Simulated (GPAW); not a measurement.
Computed results, one entry a study.

```json
{"subject": "Cu3N (Pm-3m): one start, several treatments of the self-energy", "lattice_ang": [[3.807, 0.0, 0.0], [0.0, 3.807, 0.0], [0.0, 0.0, 3.807]], "atoms": [["Cu", 0.5, 0.0, 0.0], ["Cu", 0.0, 0.5, 0.0], ["Cu", 0.0, 0.0, 0.5], ["N", 0.0, 0.0, 0.0]], "method": "DFT, PBE, plane waves, PAW (and 3 further levels or steps)", "program": "GPAW 26.7.0", "settings_of_one_run": "cutoff 600 eV, GPAW PAW setups 1.2.1 data release, 4×4×4 k-mesh, nbands 830", "cost": "5 runs, 20 min in all on 4 MPI ranks of Intel Xeon Platinum 8559C (Emerald Rapids), shared host (the runs of this entry)", "notes": "The database entry behind the starting cell differs from later determinations by our own check (0.1 to 0.3 % short, probably kX units). The cell and positions come from the Crystallography Open Database and are kept as given unless a step says otherwise. Limits: no spin polarisation. Bands and cutoff are finite, so the gap is not at the basis limit. The miss can reach some tenths of an eV and take either sign; the mesh is an error of its own. The 4×4×4 mesh is coarse for this cell, which bears on the long-range parts of exchange and screening.", "results": {"g0w0_godby_needs_plasmon_pole": "0.098 eV", "one_shot_hse06": "1.364 eV", "one_shot_pbe0": "2.014 eV", "g0w0_full_frequency_hilbert_transform": "0.206 eV", "known_limits": "not at the basis limit; no spin polarisation; d shell near the gap, gap tends to lie low; coarse k mesh"}}
```

[Paths, hosts, dates, memory and timing lines, banners, echoed tables and standing remarks are left out of the program output.]

[Logs are printed without paths, hosts, clocks, repeated set-up lines and the standing remarks that a program may print on its own settings, such as how far it seeks lower states.]

[Runs of the session that timed out or met a known fault of the program may be left out.]

[Hosts, paths, dates, database ids (printed as entryN), source tags and the programs' standing remarks are cut or masked in the printed files.]
